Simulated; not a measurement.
## The antisite H_Al in AlH3 (R-3c) at charge +2

One charge state (+2) of a antisite in AlH3 (R-3c), run in a cell of 64 host atoms with 1 Al taken out and 1 H put in.

Main program and level: unnamed code; plane-wave PAW DFT, LDA and r2SCAN; relaxation and single points of a defect supercell at fixed charge in a uniform background.

## 1. Set-up

The cell holds 64 atoms: 15 Al and 49 H. Cell: a = 9.236 Å, b = 9.236 Å, c = 9.236 Å, α = 55.4°, β = 55.4°, γ = 55.4°. It derives from AlH3 (space group R-3c). Nearest the centre at fractional (0.500, 0.500, 0.500): H58 at 0.00 Å, H56 at 1.71 Å, H13 at 1.71 Å, H23 at 1.71 Å, H38 at 1.71 Å, H28 at 1.71 Å, H43 at 1.71 Å, H39 at 3.04 Å. The cell carries charge +2.

Structure file:

```xyz
64
Lattice="4.2944 2.4794 7.7916 -4.2944 2.4794 7.7916 0.0000 -4.9587 7.7916" Properties=species:S:1:pos:R:3 pbc="T T T"
Al    0.0000    0.0000    5.8437
Al    0.0000    0.0000    0.0000
H    -0.7360    1.2045    4.8698
H     1.4112    0.0352    4.8698
H     0.6751    1.2397    6.8177
H    -1.4112   -0.0352    6.8177
H     0.7360   -1.2045    6.8177
H    -0.6751   -1.2397    4.8698
Al    0.0000   -2.4794    9.7396
Al    0.0000   -2.4794    3.8958
H    -0.7360   -1.2748    8.7656
H     1.4112   -2.4442    8.7656
H     0.6751   -1.2397   10.7135
H    -1.4112   -2.5145   10.7135
H     0.7360   -3.6839   10.7135
H    -0.6751   -3.7190    8.7656
Al   -2.1472    1.2397    9.7396
Al   -2.1472    1.2397    3.8958
H    -2.8832    2.4442    8.7656
H    -0.7360    1.2748    8.7656
H    -1.4720    2.4794   10.7135
H    -3.5584    1.2045   10.7135
H    -1.4112    0.0352   10.7135
H    -2.8223    0.0000    8.7656
Al   -2.1472   -1.2397   13.6354
Al   -2.1472   -1.2397    7.7916
H    -2.8832   -0.0352   12.6614
H    -0.7360   -1.2045   12.6614
H    -1.4720    0.0000   14.6093
H    -3.5584   -1.2748   14.6093
H    -1.4112   -2.4442   14.6093
H    -2.8223   -2.4794   12.6614
Al    2.1472    1.2397    9.7396
Al    2.1472    1.2397    3.8958
H     1.4112    2.4442    8.7656
H     3.5584    1.2748    8.7656
H     2.8223    2.4794   10.7135
H     0.7360    1.2045   10.7135
H     2.8832    0.0352   10.7135
H     1.4720    0.0000    8.7656
Al    2.1472   -1.2397   13.6354
Al    2.1472   -1.2397    7.7916
H     1.4112   -0.0352   12.6614
H     3.5584   -1.2045   12.6614
H     2.8223    0.0000   14.6093
H     0.7360   -1.2748   14.6093
H     2.8832   -2.4442   14.6093
H     1.4720   -2.4794   12.6614
Al    0.0000    2.4794   13.6354
Al    0.0000    2.4794    7.7916
H    -0.7360    3.6839   12.6614
H     1.4112    2.5145   12.6614
H     0.6751    3.7190   14.6093
H    -1.4112    2.4442   14.6093
H     0.7360    1.2748   14.6093
H    -0.6751    1.2397   12.6614
Al    0.0000    0.0000   17.5312
H     0.0000    0.0000   11.6875
H    -0.7360    1.2045   16.5572
H     1.4112    0.0352   16.5572
H     0.6751    1.2397   18.5052
H    -1.4112   -0.0352   18.5052
H     0.7360   -1.2045   18.5052
H    -0.6751   -1.2397   16.5572
```

Screening for the image-charge correction: ε∞ = (5.15, 5.15, 5.35), ε0 = (11.67, 11.67, 14.54), computed on the host (DFPT, LDA).

The cell's shortest repeat is 8.6 Å.

## 2. Relaxation, LDA

Random displacements of about 0.03 Å break the site symmetry at the start, so that the relaxation can reach a distorted minimum if there is one. Forces are taken at the zone centre alone. The cell holds 2 electrons fewer than the neutral one, with a uniform background that keeps it neutral on the whole.

File qp2.relax/input.yaml:

```yaml
crystal:
  lattice:
    - [2.14718722, 1.23967914, 3.89582123]
    - [-2.14718722, 1.23967914, 3.89582123]
    - [0.0, -2.47935823, 3.89582125]
  atoms:
    - { symbol: Al, position: [0.5, 0.5, 0.5] }
    - { symbol: Al, position: [0.0, 0.0, 0.0] }
    - { symbol: H, position: [0.40721507, 0.75, 0.09278493] }
    - { symbol: H, position: [0.75, 0.09278493, 0.40721507] }
    - { symbol: H, position: [0.90721507, 0.59278493, 0.25] }
    - { symbol: H, position: [0.25, 0.90721507, 0.59278493] }
    - { symbol: H, position: [0.59278493, 0.25, 0.90721507] }
    - { symbol: H, position: [0.09278493, 0.40721507, 0.75] }
  supercell: [2, 2, 2]
  defects: [{ substitution: { at: 57, symbol: H } }]
total_charge: 2
basis:
  ecutwfc: 420
  xc_grid: 2
hamiltonian:
  xc: lda
kpoints:
  mp_grid: { grid: [1, 1, 1] }
scf:
  occupations: { method: fixed }
  max_iter: 60
output:
  forces: true
  charged_corrections:
    epsilon: [5.15, 5.15, 5.35]
    static_epsilon: [11.67, 11.67, 14.54]
relax:
  f_tol: 0.02
  max_steps: 80
  random_displacement: { amplitude: 0.03, seed: 6346 }
checkpoint:
  write: "../qp2.relax.run"
  compress: false
  write_wavefunctions: true
  write_every: 100000
```

On the command line:

```bash
$ dft run input.yaml --threads 2 --pin off --max-ram 3768MiB --backend cpu --events-out ev --progress --plain --runs-dir out
```

Numbers of over 12 decimals in the logs are rounded to 6 here.

The log of the run:

```text
[... repeated set-up lines and file paths are left out, and long positions are rounded to six places ...]
Engine: dft, aarch64-unknown-linux-gnu
Pseudopotentials: kind: paw
Pseudopotential: Al, paw, valence charge 3, recommended cutoff 420 eV (normal), Al.paw
Pseudopotential: H, paw, valence charge 1, recommended cutoff 420 eV (normal), H.paw
Functional definition: SPW92
  exchange = slater_x
  correlation = pw_c
Crystal: 64 atoms, lattice volume = 497.759 Å³
Basis set: ecut = 420 eV, 9777 PW (Γ), exchange–correlation on 128×128×128 points (8 copies of the dense FFT grid, shifted against one another)
Bands: 110, of which v1, the nominal top of the filled ones, is band 46 counted from 1 (45 counted from 0)
Symmetry: 1 space group operations
k-points: 1
Non-local potential: Al, projectors of the file, l = 0: 2, l = 1: 2, l = 2: 1
Non-local potential: H, projectors of the file, l = 0: 2, l = 1: 1
PAW form: soft (Blöchl's): semilocal exchange-correlation on the pseudo side does not see the compensation charge
PAW frozen core: Al, regenerated for the run's functional, and the local potential with it (the file was generated under x = pbe(κ = 0.804, μ = 0.219515), c = pbe(β = 0.066725))
PAW one-centre angular grid: Al, 110 points (default); XC on 64 Gauss nodes
PAW one-centre angular grid: H, 110 points (default); XC on 64 Gauss nodes
Initial density: superposition of atomic densities (neutral atoms scaled as one to the charged cell's electrons: chi_scale 0, normalization atom), corrected by the library's trained network
Initial wavefunctions: pseudopotential atomic-orbital guess
Functional: x = slater, c = lda
SCF iter   1: F=—  HF=-8455.278174 eV  |F-HF|=—  |Δ(HF+E_count)|=         —  Δρ=2.26e-2  dr2=7.67e0  ethr=1.77e-3  ⟨swp⟩=4.0  Hψ=361  notcnv=0  defer=62
preconditioner: auto → Resta (q_TF=auto, 2.059 Å⁻¹)  ε∞=2.9  [insulator: Δε(μ)=0.482 eV  Ē_g=11.510 eV  n_scr=64 (ndim 8)  ℏωp=16.0 eV  f_vac=0.000  ε∞_Penn≈2.9]
SCF iter   2: F=—  HF=-8453.556028 eV  |F-HF|=—  |Δ(HF+E_count)|=    1.72e0  Δρ=1.05e-2  dr2=8.96e-1  ethr=1.77e-3  ⟨swp⟩=2.0  Hψ=132  notcnv=0  defer=62
SCF iter   3: F=—  HF=-8453.476991 eV  |F-HF|=—  |Δ(HF+E_count)|=   7.90e-2  Δρ=8.06e-3  dr2=6.90e-1  ethr=9.74e-4  ⟨swp⟩=2.0  Hψ=119  notcnv=0  defer=62
SCF iter   4: F=—  HF=-8453.405488 eV  |F-HF|=—  |Δ(HF+E_count)|=   7.15e-2  Δρ=2.94e-3  dr2=4.76e-2  ethr=7.50e-4  ⟨swp⟩=2.0  Hψ=56  notcnv=0  defer=61
SCF iter   5: F=—  HF=-8453.397344 eV  |F-HF|=—  |Δ(HF+E_count)|=   8.14e-3  Δρ=1.23e-3  dr2=1.45e-2  ethr=5.17e-5  ⟨swp⟩=3.0  Hψ=90  notcnv=0  defer=62
SCF iter   6: F=—  HF=-8453.396602 eV  |F-HF|=—  |Δ(HF+E_count)|=   7.42e-4  Δρ=9.32e-4  dr2=1.08e-2  ethr=1.58e-5  ⟨swp⟩=2.0  Hψ=58  notcnv=0  defer=62
SCF iter   7: F=—  HF=-8453.395851 eV  |F-HF|=—  |Δ(HF+E_count)|=   7.51e-4  Δρ=3.48e-4  dr2=1.15e-3  ethr=1.18e-5  ⟨swp⟩=1.0  Hψ=50  notcnv=0  defer=61
SCF iter   8: F=—  HF=-8453.395992 eV  |F-HF|=—  |Δ(HF+E_count)|=   1.41e-4  Δρ=1.44e-4  dr2=2.13e-4  ethr=1.25e-6  ⟨swp⟩=1.0  Hψ=110  notcnv=0  defer=61
SCF iter   9: F=—  HF=-8453.395979 eV  |F-HF|=—  |Δ(HF+E_count)|=   1.37e-5  Δρ=4.03e-5  dr2=1.32e-5  ethr=2.31e-7  ⟨swp⟩=2.0  Hψ=51  notcnv=0  defer=61
SCF iter  10: F=-8453.395978 eV  HF=-8453.395979 eV  |F-HF|=3.75e-7  |Δ(HF+E_count)|=   5.49e-8  Δρ=1.40e-5  dr2=1.27e-6  ethr=1.09e-8  ⟨swp⟩=4.0  Hψ=206  notcnv=0
SCF 1 converged in 10 iterations: F = -8453.395978 eV  dr2 = 1.27e-6
  greatest PAW one-centre occupation: 0.396 electrons in one spin orbital (limit 2), on the Al atom at site 40 (counted from 0), in its partial waves of l = 0
relax step   1: F+E_penalty+E_count = -8453.39597822 eV  Δ(F+E_penalty+E_count) = +0.000e0 eV  max|allowed force component| = 8.516e-1 eV/Å  Δτ_max = 0.0000 Å  (10 SCF iters, dr2 threshold 1.00e-5 eV, accepted)
[... the SCF cycles and remarks between the steps are left out from here to the last step ...]
relax step   2: F+E_penalty+E_count = -8454.69907741 eV  Δ(F+E_penalty+E_count) = -1.303e0 eV  max|allowed force component| = 8.112e-1 eV/Å  Δτ_max = 0.1949 Å  (7 SCF iters, dr2 threshold 4.53e-5 eV, accepted)
relax step   3: F+E_penalty+E_count = -8455.82190300 eV  Δ(F+E_penalty+E_count) = -1.123e0 eV  max|allowed force component| = 8.649e-1 eV/Å  Δτ_max = 0.1949 Å  (6 SCF iters, dr2 threshold 4.11e-5 eV, accepted)
relax step   4: F+E_penalty+E_count = -8456.44232923 eV  Δ(F+E_penalty+E_count) = -6.204e-1 eV  max|allowed force component| = 8.995e-1 eV/Å  Δτ_max = 0.1952 Å  (6 SCF iters, dr2 threshold 1.00e-4 eV, accepted)
relax step   5: F+E_penalty+E_count = -8457.17496340 eV  Δ(F+E_penalty+E_count) = -7.326e-1 eV  max|allowed force component| = 9.889e-1 eV/Å  Δτ_max = 0.1955 Å  (6 SCF iters, dr2 threshold 1.00e-4 eV, accepted)
relax step   6: F+E_penalty+E_count = -8457.97388976 eV  Δ(F+E_penalty+E_count) = -7.989e-1 eV  max|allowed force component| = 1.396e0 eV/Å  Δτ_max = 0.1949 Å  (5 SCF iters, dr2 threshold 1.00e-4 eV, accepted)
relax step   7: F+E_penalty+E_count = -8458.76176782 eV  Δ(F+E_penalty+E_count) = -7.879e-1 eV  max|allowed force component| = 1.756e0 eV/Å  Δτ_max = 0.1928 Å  (5 SCF iters, dr2 threshold 1.00e-4 eV, accepted)
relax step   8: F+E_penalty+E_count = -8459.57544622 eV  Δ(F+E_penalty+E_count) = -8.137e-1 eV  max|allowed force component| = 1.485e0 eV/Å  Δτ_max = 0.1939 Å  (5 SCF iters, dr2 threshold 1.00e-4 eV, accepted)
relax step   9: F+E_penalty+E_count = -8460.51726053 eV  Δ(F+E_penalty+E_count) = -9.418e-1 eV  max|allowed force component| = 1.761e0 eV/Å  Δτ_max = 0.1953 Å  (5 SCF iters, dr2 threshold 1.00e-4 eV, accepted)
relax step  10: F+E_penalty+E_count = -8461.32721307 eV  Δ(F+E_penalty+E_count) = -8.100e-1 eV  max|allowed force component| = 1.106e0 eV/Å  Δτ_max = 0.1906 Å  (4 SCF iters, dr2 threshold 1.00e-4 eV, accepted)
relax step  11: F+E_penalty+E_count = -8461.72268175 eV  Δ(F+E_penalty+E_count) = -3.955e-1 eV  max|allowed force component| = 1.197e0 eV/Å  Δτ_max = 0.1950 Å  (4 SCF iters, dr2 threshold 1.00e-4 eV, accepted)
relax step  12: F+E_penalty+E_count = -8462.20001353 eV  Δ(F+E_penalty+E_count) = -4.773e-1 eV  max|allowed force component| = 6.269e-1 eV/Å  Δτ_max = 0.1951 Å  (5 SCF iters, dr2 threshold 1.00e-4 eV, accepted)
relax step  13: F+E_penalty+E_count = -8462.59938884 eV  Δ(F+E_penalty+E_count) = -3.994e-1 eV  max|allowed force component| = 9.404e-1 eV/Å  Δτ_max = 0.2000 Å  (5 SCF iters, dr2 threshold 1.00e-4 eV, accepted)
relax step  14: F+E_penalty+E_count = -8462.82857683 eV  Δ(F+E_penalty+E_count) = -2.292e-1 eV  max|allowed force component| = 6.136e-1 eV/Å  Δτ_max = 0.1946 Å  (4 SCF iters, dr2 threshold 1.00e-4 eV, accepted)
relax step  15: F+E_penalty+E_count = -8462.95036983 eV  Δ(F+E_penalty+E_count) = -1.218e-1 eV  max|allowed force component| = 3.502e-1 eV/Å  Δτ_max = 0.2000 Å  (4 SCF iters, dr2 threshold 1.00e-4 eV, accepted)
relax step  16: F+E_penalty+E_count = -8463.03742276 eV  Δ(F+E_penalty+E_count) = -8.705e-2 eV  max|allowed force component| = 1.827e-1 eV/Å  Δτ_max = 0.1950 Å  (4 SCF iters, dr2 threshold 4.00e-5 eV, accepted)
relax step  17: F+E_penalty+E_count = -8463.10791224 eV  Δ(F+E_penalty+E_count) = -7.049e-2 eV  max|allowed force component| = 2.316e-1 eV/Å  Δτ_max = 0.1953 Å  (5 SCF iters, dr2 threshold 9.08e-6 eV, accepted)
relax step  18: F+E_penalty+E_count = -8463.16248348 eV  Δ(F+E_penalty+E_count) = -5.457e-2 eV  max|allowed force component| = 2.370e-1 eV/Å  Δτ_max = 0.1961 Å  (5 SCF iters, dr2 threshold 1.46e-5 eV, accepted)
relax step  19: F+E_penalty+E_count = -8463.20229647 eV  Δ(F+E_penalty+E_count) = -3.981e-2 eV  max|allowed force component| = 1.607e-1 eV/Å  Δτ_max = 0.2000 Å  (4 SCF iters, dr2 threshold 5.62e-5 eV, accepted)
relax step  20: F+E_penalty+E_count = -8463.21388076 eV  Δ(F+E_penalty+E_count) = -1.158e-2 eV  max|allowed force component| = 3.484e-1 eV/Å  Δτ_max = 0.1947 Å  (5 SCF iters, dr2 threshold 1.19e-5 eV, accepted)
relax step  21: F+E_penalty+E_count = -8463.22207500 eV  Δ(F+E_penalty+E_count) = -8.194e-3 eV  max|allowed force component| = 1.251e-1 eV/Å  Δτ_max = 0.0761 Å  (4 SCF iters, dr2 threshold 5.58e-5 eV, accepted)
relax step  22: F+E_penalty+E_count = -8463.17478849 eV  Δ(F+E_penalty+E_count) = +4.729e-2 eV  max|allowed force component| = 2.263e-1 eV/Å  Δτ_max = 0.2000 Å  (5 SCF iters, dr2 threshold 2.02e-6 eV, rejected (line search))
relax step  23: F+E_penalty+E_count = -8463.22253331 eV  Δ(F+E_penalty+E_count) = -4.583e-4 eV  max|allowed force component| = 6.850e-2 eV/Å  Δτ_max = 0.0975 Å  (6 SCF iters, accepted)
relax step  24: F+E_penalty+E_count = -8463.21516249 eV  Δ(F+E_penalty+E_count) = +7.371e-3 eV  max|allowed force component| = 1.063e-1 eV/Å  Δτ_max = 0.0448 Å  (5 SCF iters, dr2 threshold 6.05e-7 eV, rejected (line search))
relax step  25: F+E_penalty+E_count = -8463.22420104 eV  Δ(F+E_penalty+E_count) = -1.668e-3 eV  max|allowed force component| = 1.644e-2 eV/Å  Δτ_max = 0.0217 Å  (5 SCF iters, accepted)
relax step  26: F+E_penalty+E_count = -8463.22449859 eV  Δ(F+E_penalty+E_count) = -2.975e-4 eV  max|allowed force component| = 4.561e-2 eV/Å  Δτ_max = 0.0253 Å  (5 SCF iters, accepted)
relax step  27: F+E_penalty+E_count = -8463.22351143 eV  Δ(F+E_penalty+E_count) = +9.872e-4 eV  max|allowed force component| = 6.539e-2 eV/Å  Δτ_max = 0.0183 Å  (5 SCF iters, rejected (line search))
SCF iter   1: F=—  HF=-8463.224862 eV  |F-HF|=—  |Δ(HF+E_count)|=         —  Δρ=6.52e-4  dr2=1.39e-3  ethr=1.66e-5  ⟨swp⟩=4.0  Hψ=200  notcnv=0  defer=62
SCF iter   2: F=—  HF=-8463.224567 eV  |F-HF|=—  |Δ(HF+E_count)|=   2.94e-4  Δρ=3.21e-4  dr2=3.34e-4  ethr=1.51e-6  ⟨swp⟩=1.0  Hψ=118  notcnv=0  defer=60
SCF iter   3: F=—  HF=-8463.224480 eV  |F-HF|=—  |Δ(HF+E_count)|=   8.78e-5  Δρ=1.78e-5  dr2=1.56e-6  ethr=3.63e-7  ⟨swp⟩=2.0  Hψ=98  notcnv=0  defer=57
SCF iter   4: F=—  HF=-8463.224658 eV  |F-HF|=—  |Δ(HF+E_count)|=   1.78e-4  Δρ=4.03e-6  dr2=9.55e-8  ethr=1.09e-10  ⟨swp⟩=4.0  Hψ=252  notcnv=0
SCF iter   5: F=-8463.224658 eV  HF=-8463.224658 eV  |F-HF|=3.09e-10  |Δ(HF+E_count)|=   1.97e-8  Δρ=6.98e-7  dr2=3.92e-9  ethr=1.04e-10  ⟨swp⟩=2.0  Hψ=216  notcnv=0
SCF 28 converged in 5 iterations: F = -8463.224658 eV  dr2 = 3.92e-9
relax step  28: F+E_penalty+E_count = -8463.22465803 eV  Δ(F+E_penalty+E_count) = -1.594e-4 eV  max|allowed force component| = 1.819e-2 eV/Å  Δτ_max = 0.0087 Å  (5 SCF iters, accepted)
NSCF: frozen V_eff on 1 k-points
the band table was solved once a step of the walk had ended and its energy, with any forces and stress, was formed, with the checks that follow a solve (733 applications of the Hamiltonian). They found nothing against the state; [...]
SCF converged after 5 iterations
Free energy (F): -8463.224658 eV
Harris-Foulkes:  -8463.224658 eV  (|F-HF|=3.09e-10)
Internal energy: -8463.224658 eV  (E = F + TS)
E sigma→0 (E₀):  -8463.224658 eV
Fermi energy:    1.409552 eV
--- Per-component energies (eV) ---
  E_band       = -185.928314
  E_kinetic    = 1009.558338
  E_local      = -716.654683  (includes V_loc(G=0)·N_el)
  E_nonlocal   = 219.400976
  E_hartree    = 188.797764
  E_xc         = -1009.566484
  E_vxc        = -988.276359  (∫ρ·V_xc dr)
  E_paw        = -6670.111467  (= ΣΔE_a)
  E_vpaw       = -87.492115  (= ΣTr[D̂ρ^β])
  E_aug_tail   = -0.060011  (compensation charges beyond the density's cutoff)
  E_ewald      = -1485.424839
  E_core_change = 0.835748  (= ΣΔE_core)
  E_smearing   = -0.000000  (= −TS)
  E_closure    = 0.000000  (closes the sum)
  E_deformation_potential = 21.109812  (in the stress; not in F)
  Σ components = -8463.224658   (vs F -8463.224658, Δ=0.00e0)
--- Forces (eV/Å), atoms counted from 1 ---
  atom   1  Al     0.00022150     0.00004612    -0.00035371
  atom   2  Al    -0.00024533    -0.00101941    -0.00011514
  [... 10 atoms left out ...]
  atom  13  H      0.00654590    -0.00472360     0.00156327
  [... 9 atoms left out ...]
  atom  23  H      0.00214519    -0.00081072     0.00061106
  [... 3 atoms left out ...]
  atom  27  H     -0.00040299     0.00060805    -0.00036030
  atom  28  H      0.00084932    -0.00969146     0.01524236
  [... 9 atoms left out ...]
  atom  38  H     -0.00591718    -0.00463325    -0.00413265
  atom  39  H      0.00016351     0.00023707     0.00047313
  [... 3 atoms left out ...]
  atom  43  H     -0.00617521     0.00413400    -0.00010757
  [... 8 atoms left out ...]
  atom  52  H      0.00045042     0.00019036    -0.00046040
  [... 3 atoms left out ...]
  atom  56  H      0.00110326     0.01005101    -0.01819203
  [... 1 atom left out ...]
  atom  58  H      0.00163748     0.00299790     0.00543853
  [... 6 atoms left out ...]
  max |Σ_I F_I| component: 2.24e-5 eV/Å
--- Charged-cell corrections in eV (Makov–Payne, q = +2.000 e, ε = [11.670, 11.670, 14.540]) ---
  F (periodic)     = -8463.224658  (uncorrected; the corrections below are reported, never added to it)
  E_corr1          = +0.835818  (monopole, q²α_M/2ε̄L, of the cell on which ε is isotropic)
  F Makov-Payne    = -8462.388840  (F + E_corr1; no measured alignment; for a localised charge, not one spread in a band: unchecked)
  no potential alignment in this run, which stands beside a crystal: run the host's input off dft write-host-input, and read the two finished runs by dft place-levels (neither reads a slab, a wire or a sheet, whose cell leaves a vacuum)
--- Band table (eV) ---
  k-point 0: bands = ["-7.9265", "-6.2139", "-6.0542", "-5.7283", [... 102 left out ...] "12.8313", "13.0224", "13.1501", "13.2167"]
--- Relaxed structure (28 steps of the walk, 25 accepted, 0 SCFs on fresh bases) ---
  F+E_penalty+E_count = -8463.22465803 eV   max|allowed force component| = 1.819e-2 eV/Å
  atoms:
    - { symbol: Al, position: [0.248929, 0.249867, 0.255945] }
    - { symbol: Al, position: [0.015375, -0.015118, 0.025128] }
    [... 10 atoms left out ...]
    - { symbol: H, position: [0.416756, 0.367595, 0.586275] }
    [... 9 atoms left out ...]
    - { symbol: H, position: [0.297131, 0.603311, 0.468436] }
    [... 3 atoms left out ...]
    - { symbol: H, position: [0.205357, 0.865707, 0.556795] }
    - { symbol: H, position: [0.524726, 0.717818, 0.348140] }
    [... 9 atoms left out ...]
    - { symbol: H, position: [0.667542, 0.474401, 0.272330] }
    - { symbol: H, position: [0.787178, 0.133928, 0.462452] }
    [... 3 atoms left out ...]
    - { symbol: H, position: [0.477290, 0.266247, 0.643344] }
    [... 8 atoms left out ...]
    - { symbol: H, position: [0.865409, 0.547606, 0.211919] }
    [... 3 atoms left out ...]
    - { symbol: H, position: [0.531072, 0.712249, 0.434397] }
    [... 1 atom left out ...]
    - { symbol: H, position: [0.571371, 0.471448, 0.295155] }
    [... 6 atoms left out ...]
```

Run time: 47 s. Hardware: 2 threads of Arm Neoverse V2, shared host; peak memory 0.48 GiB.

(Continued in part 2 of 2.)

[Logs are printed without paths, hosts, clocks, repeated set-up lines and the standing remarks that a program may print on its own settings, such as how far it seeks lower states.]

[Hosts, paths, dates, database ids (printed as entryN), source tags and the programs' standing remarks are cut or masked in the printed files.]

[A defect's name tells the site on which it was built; relaxed atoms can leave that site.]

[For some hosts the program warned that the k-mesh of the response run may be too coarse for force constants and the static dielectric constant; such warnings are not shown here.]
